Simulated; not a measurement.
# The vacancy V_O in Cu2O (Pn-3m) at charge +2

Wanted: the geometry of V_O at charge +2 in Cu2O (Pn-3m), and the states that it brings. We take a cell of 96 host atoms with 1 O taken out.

Main program and level: unnamed code; plane-wave PAW DFT, PBEsol; relaxation and single points of a defect supercell at fixed charge in a uniform background.

## Step 1: Set-up

The cell holds 95 atoms: 64 Cu and 31 O. Cell: a = 11.942 Å, b = 11.942 Å, c = 11.942 Å, α = 60.0°, β = 60.0°, γ = 60.0°. It derives from Cu2O (space group Pn-3m). Nearest the centre at fractional (0.500, 0.500, 0.500): Cu44 at 1.83 Å, Cu75 at 1.83 Å, Cu65 at 1.83 Å, Cu85 at 1.83 Å, Cu40 at 3.50 Å, Cu50 at 3.50 Å, Cu26 at 3.50 Å, Cu55 at 3.50 Å. The cell carries charge +2.

The host's dielectric constants go in as inputs: 9.75 for the electrons alone, 10.68 with the ions, computed on the host (DFPT, PBEsol).

The cell's shortest repeat is 11.9 Å.

Spin is on, and the cell's moment is fixed at 2 μB.

## Step 2: Relaxation, PBEsol

Random displacements of about 0.05 Å break the site symmetry at the start, so that the relaxation can reach a distorted minimum if there is one. Forces are taken at one point at (¼, ¼, ¼). The cell holds 2 electrons fewer than the neutral one, with a uniform background that keeps it neutral on the whole. The moment is locked at 2 μB to get this spin state; other moments, where tried, are runs of their own.

qp2_M2.relax/input.yaml

```yaml
crystal:
  lattice:
    - [0.0, 4.2221223, 4.2221223]
    - [4.2221223, 0.0, 4.2221223]
    - [4.2221223, 4.2221223, 0.0]
  atoms:
    - { symbol: Cu, position: [0.125, 0.125, 0.125] }
    - { symbol: Cu, position: [0.625, 0.625, 0.625] }
    - { symbol: Cu, position: [0.125, 0.125, 0.625] }
    - { symbol: Cu, position: [0.625, 0.625, 0.125] }
    - { symbol: Cu, position: [0.125, 0.625, 0.125] }
    - { symbol: Cu, position: [0.625, 0.125, 0.625] }
    - { symbol: Cu, position: [0.125, 0.625, 0.625] }
    - { symbol: Cu, position: [0.625, 0.125, 0.125] }
    - { symbol: O, position: [0.0, 0.0, 0.0] }
    - { symbol: O, position: [0.5, 0.5, 0.5] }
    - { symbol: O, position: [0.25, 0.25, 0.25] }
    - { symbol: O, position: [0.75, 0.75, 0.75] }
  supercell: [2, 2, 2]
  defects: [{ vacancy: 92 }]
total_charge: 2
basis:
  ecutwfc: 420
  xc_grid: 2
hamiltonian:
  xc: pbesol
  pseudopotentials: { kind: paw, paw: { folder: soft_1 }, xc_functional: pbe }
kpoints:
  mp_grid: { grid: [1, 1, 1], shift: [0.25, 0.25, 0.25] }
magnetization:
  spin_polarized: true
  initial_magnetization: 2
  spin_locking: { lock_magnetization: hard }
scf:
  occupations: { method: fixed }
  max_iter: 60
output:
  forces: true
  charged_corrections: { epsilon: 9.75, static_epsilon: 10.68 }
relax:
  f_tol: 0.02
  max_steps: 80
  random_displacement: { amplitude: 0.05, seed: 2739 }
checkpoint:
  write: "../qp2_M2.relax.run"
  compress: false
  write_wavefunctions: true
  write_every: 100000
```

Started as:

```bash
dft run input.yaml --threads 32 --pin off --max-ram 56524MiB --backend cuda --events-out ev --progress --plain --runs-dir out --max-vram 78GiB
```

Numbers of over 12 decimals in the logs are rounded to 6 here.

What it wrote:

```text
Engine: dft, aarch64-unknown-linux-gnu
[...]
Pseudopotential: Cu, paw, valence charge 19, recommended cutoff 420 eV (normal), soft_1/Cu.paw
Pseudopotential: O, paw, valence charge 6, recommended cutoff 420 eV (normal), soft_1/O.paw
Functional definition: PBEsol
[...]
Crystal: 95 atoms, lattice volume = 1204.238 Å³
Basis set: ecut = 420 eV, 23505 PW (Γ), exchange–correlation on 160×160×160 points (8 copies of the dense FFT grid, shifted against one another)
Bands: 842, of which v1, the nominal top of the filled ones, is band 700 counted from 1 (699 counted from 0)
[...]
k-points: 1
[...]
Functional: x = pbesol(κ = 0.804, μ = 0.123457), c = pbesol(β = 0.046)
[...]
SCF iter  22: F=-439041.281496 eV  HF=-439041.281498 eV  |F-HF|=2.07e-6  |Δ(HF+E_count)|=   2.36e-7  Δρ=9.95e-6 (↑5.57e-6 ↓9.95e-6)  dr2=2.20e-6  dr2_m=1.23e-7  M=2.000 μB ∫|m|=2.109 μB  ethr=3.09e-10 [...]
SCF 1 converged in 22 iterations: F = -439041.281496 eV  dr2 = 2.20e-6
[...]
relax step   1: F+E_penalty+E_count = -439041.28149572 eV  Δ(F+E_penalty+E_count) = +0.000e0 eV  max|allowed force component| = 1.506e0 eV/Å  Δτ_max = 0.0000 Å  (22 SCF iters, dr2 threshold 1.00e-5 eV [...]
[...]
SCF iter   1: F=—  HF=-439043.278140 eV  |F-HF|=—  |Δ(HF+E_count)|=         —  Δρ=5.15e-3 (↑4.98e-3 ↓5.15e-3)  dr2=6.29e-1  dr2_m=5.42e-3  M=2.000 μB ∫|m|=2.088 μB  β_m=0.30  ethr=4.36e-5  ⟨swp⟩=1.5   [...]
[...]
spin=Collinear: Resta preconditioning applied to the charge; magnetization (m = ρ↑ − ρ↓) channel mixes plain (no charge-response kernel on spin).
[...]
SCF 7 converged in 12 iterations: F = -439044.511776 eV  dr2 = 5.15e-8
relax step   7: F+E_penalty+E_count = -439044.51177596 eV  Δ(F+E_penalty+E_count) = -5.362e-4 eV  max|allowed force component| = 5.445e-3 eV/Å  Δτ_max = 0.0090 Å  (12 SCF iters, accepted)
[...]
SCF converged after 12 iterations
[...]
```

Elapsed: 18 s, on 1 × NVIDIA GB200 with 32 threads of Arm Neoverse V2, shared host; peak memory 3.6 GiB.

Step by step:

```csv
step,energy less that of the first step (eV),largest force component (eV/Å)
1,0.0000,1.5055
2,-1.9067,1.0593
3,-3.1805,0.2025
4,-3.1581,0.1831
5,-3.2238,0.0608
6,-3.2297,0.0185
7,-3.2303,0.0054
```

Relaxation step 4 was tried and not accepted.

The atoms that moved most (Å, from the sites as typed, ahead of the random displacement, the mean shift of all atoms taken out):

```csv
atom,dx,dy,dz,length
Cu75,0.209,0.192,-0.190,0.341
Cu44,-0.190,0.210,0.189,0.341
Cu65,0.191,-0.188,0.210,0.340
Cu85,-0.188,-0.189,-0.189,0.327
O83,0.130,0.141,-0.134,0.235
O47,-0.135,0.128,0.142,0.234
O71,0.140,-0.134,0.129,0.233
O94,-0.125,-0.126,-0.127,0.218
```

The largest force component ends at 0.0054 eV/Å, within the tolerance of 0.02 eV/Å. The energy fell by 3.23 eV, counted from the randomly displaced start.

The atoms nearest to the centre after the run:

```csv
atom,distance (Å)
Cu44,1.483
Cu65,1.491
Cu75,1.492
Cu85,1.499
O47,3.417
Cu42,3.417
Cu79,3.423
O71,3.426
O83,3.427
Cu64,3.428
Cu14,3.433
O94,3.436
Cu26,3.437
Cu40,3.439
Cu67,3.441
Cu50,3.446
```

## Step 3: Single point on the relaxed structure

Defect states can disperse in a cell of this size, so the energy is taken again at a 2×2×2 shifted mesh, on the relaxed structure. This run also reports how far each state near the gap is spread, and the spin density at the nuclei.

The sampling is now a 2×2×2 shifted mesh.

qp2_M2.point/input.yaml

```yaml
crystal:
  checkpoint: "../qp2_M2.relax.run"
  host: checkpoint
total_charge: 2
basis:
  ecutwfc: 420
  xc_grid: 2
hamiltonian:
  xc: pbesol
  pseudopotentials: { kind: paw, paw: { folder: soft_1 }, xc_functional: pbe }
kpoints:
  mp_grid: { grid: [2, 2, 2], shift: [0.5, 0.5, 0.5] }
magnetization:
  spin_polarized: true
  initial_magnetization: 2
  spin_locking: { lock_magnetization: hard }
scf:
  occupations: { method: fermi_dirac, width: 0.01 }
  max_iter: 60
output:
  forces: true
  eigenvalues: true
  charged_corrections:
    epsilon: 9.75
    static_epsilon: 10.68
    defect_position: [0.5, 0.5, 0.5]
  eigenstates: { localisation: true }
  populations: true
  efg: {}
checkpoint:
  read: "../qp2_M2.relax.run"
  write: "../qp2_M2.point.run"
  compress: false
  write_wavefunctions: false
  write_every: 100000
```

What it wrote:

```text
crystal.checkpoint: the structure is that of <dir>, a `relax` run, at its step 7: its result, under pbesol at a charge of 2 e; 95 atoms read, 0 with a starting moment; crystal.structure_sha256 for thi [...]
[...]
Crystal: 95 atoms, lattice volume = 1204.238 Å³
Basis set: ecut = 420 eV, 23505 PW (Γ), exchange–correlation on 160×160×160 points (8 copies of the dense FFT grid, shifted against one another)
Bands: 842, of which v1, the nominal top of the filled ones, is band 700 counted from 1 (699 counted from 0)
[...]
SCF iter   2: F=—  HF=-439044.792749 eV  |F-HF|=—  |Δ(HF+E_count)|=   6.28e-3  Δρ=5.38e-4 (↑5.38e-4 ↓4.75e-4)  dr2=2.19e-3  dr2_m=2.11e-3  M=2.000 μB ∫|m|=2.099 μB  β_m=0.37  ethr=1.40e-6  ⟨swp⟩=2.0   [...]
[...]
SCF iter   4: F=—  HF=-439044.793595 eV  |F-HF|=—  |Δ(HF+E_count)|=   8.02e-3  Δρ=2.41e-4 (↑2.41e-4 ↓2.26e-4)  dr2=1.40e-3  dr2_m=6.10e-5  M=2.000 μB ∫|m|=2.131 μB  β_m=0.48  ethr=1.57e-7  ⟨swp⟩=2.0   [...]
[...]
SCF 1 converged in 15 iterations: F = -439044.794518 eV  dr2 = 9.64e-9
[...]
SCF converged after 15 iterations
[...]
--- Löwdin populations: 95 sites ---
[...]
spilling = 0.004508 (of n_electrons = 1400.000000)
[...]
```

It took 15 s on 1 × NVIDIA GB200 with 32 threads; peak memory 4.7 GiB.

Under PBEsol at a 2×2×2 shifted mesh the largest force component on this structure is 0.04 eV/Å.

States next to the filling edge at the first k-point, on the run's own zero (eigenstates.tsv). The participation number counts the atoms that a state is spread over, of 95; bands count from 0.

```csv
spin,band,energy (eV),occupation,participation,largest share on,share
down,694,10.474,1.00,53.5,Cu19,0.05
down,695,10.490,1.00,52.6,Cu37,0.06
down,696,10.490,1.00,52.2,Cu73,0.05
down,697,10.574,1.00,64.9,Cu86,0.04
down,698,10.595,0.98,74.7,Cu77,0.02
down,699,10.610,0.93,74.2,Cu41,0.02
down,700,10.822,0.00,64.9,Cu2,0.03
down,701,11.613,0.00,83.7,Cu1,0.02
down,702,12.174,0.00,63.9,Cu85,0.05
down,703,12.207,0.00,33.5,Cu75,0.08
down,704,12.208,0.00,33.5,Cu65,0.09
up,695,10.449,1.00,53.2,Cu37,0.06
up,696,10.449,1.00,52.9,Cu73,0.06
up,697,10.534,1.00,66.2,Cu86,0.04
up,698,10.561,1.00,75.6,Cu77,0.02
up,699,10.575,1.00,75.2,Cu41,0.02
up,700,10.783,1.00,65.9,Cu2,0.03
up,701,11.577,0.00,83.8,Cu1,0.02
up,702,12.149,0.00,65.7,Cu85,0.05
up,703,12.191,0.00,33.1,Cu75,0.08
up,704,12.192,0.00,33.1,Cu65,0.09
up,705,12.479,0.00,82.3,Cu42,0.02
```

The atoms' spheres hold 1.93 of the 2 μB, none over 0.04 μB.

Contact couplings A = (2/3) μ0 ge μB gN μN ρs / (2S h), for each element's most abundant magnetic isotope:

```csv
atom,isotope,distance from the centre (Å),contact spin density (e/Å³),A (MHz)
Cu2,63Cu,5.50,0.359,31.6
Cu4,63Cu,5.47,0.308,27.0
Cu6,63Cu,5.48,0.307,27.0
Cu7,63Cu,5.49,0.307,27.0
Cu86,63Cu,6.91,0.254,22.4
Cu87,63Cu,4.52,0.235,20.7
Cu92,63Cu,4.52,0.235,20.7
Cu89,63Cu,4.52,0.235,20.6
Cu61,63Cu,4.52,0.233,20.4
Cu73,63Cu,4.52,0.233,20.4
```

From the caveats of place-levels on the PBEsol run of this state at a 2×2×2 shifted mesh, each cut to its opening words:

- charge +2 (2 μB): it parts from the run at its places by a charge that spreads by about 4.6 Å along one vector (1.7 Å or more is wide), by its potential at epsilon 9.75, taken [...]
- charge +2 (2 μB): its alignment with the host at atomic sites is doubtful: the mean over the far sites moves by +0.0724 eV from their farther parts to their nearer, more than [...]
- charge +2 (2 μB): its moments are held at its close (magnetization.spin_locking), by a field of 0.073 eV a Bohr magneton, and its energy and levels are of the state that this [...]

## Step 4: What came out

| Property | Result |
| --- | --- |
| charge | +2 |
| total moment | 2.00 μB, locked in the input |
| energy over the lowest state of this charge, uncorrected | 0.09 eV |
| energy gained in the first finished relaxation of this state as set up | 3.23 eV, from the randomly displaced start |
| largest displacement from the ideal sites | 0.34 Å |
| atoms nearest to the centre | Cu 1.48, Cu 1.49, Cu 1.49, Cu 1.50, O 3.42, Cu 3.42, Cu 3.42, O 3.43, O 3.43, Cu 3.43, Cu 3.43, O 3.44, Cu 3.44, Cu 3.44 Å |
| states at the filling edge | filled in part |

At charge +2 the cell relaxes by 3.23 eV from its start (a figure that depends in part on that start) in its first finished relaxation; after the last one (PBEsol) atoms stand up to 0.34 Å from the ideal sites. place-levels (PBEsol) holds charge +2 at 0 μB (lowest) and 2 μB (0.09 eV over the lowest), and puts (+2/+1) at 0.00 eV (with band filling) above the valence top, with a gap of 0.56 eV. Another run of this charge, with another spin or start, lies 0.09 eV lower under PBEsol at a 2×2×2 shifted mesh, a margin that sampling or further relaxation can turn. The energy fell by 3.230 eV from the randomly displaced start; against the sites as typed, Cu75 ends farthest off, by 0.34 Å, once the mean shift is taken out. Under PBEsol at a 2×2×2 shifted mesh, some levels at the filling edge are filled in part, under a smearing of 0.01 eV. Under PBEsol the spin or a carrier reads as spread out; as far as it is, those hyperfine couplings shrink as the cell grows and aren't those of a centre alone. Keep in mind: PBEsol makes the gap too small and tends to spread out bound carriers.

[Logs are printed without paths, hosts, clocks, repeated set-up lines and the standing remarks that a program may print on its own settings, such as how far it seeks lower states.]

[Hosts, paths, dates, database ids (printed as entryN), source tags and the programs' standing remarks are cut or masked in the printed files.]

[A defect's name tells the site on which it was built; relaxed atoms can leave that site.]

[For some hosts the program warned that the k-mesh of the response run may be too coarse for force constants and the static dielectric constant; such warnings are not shown here.]
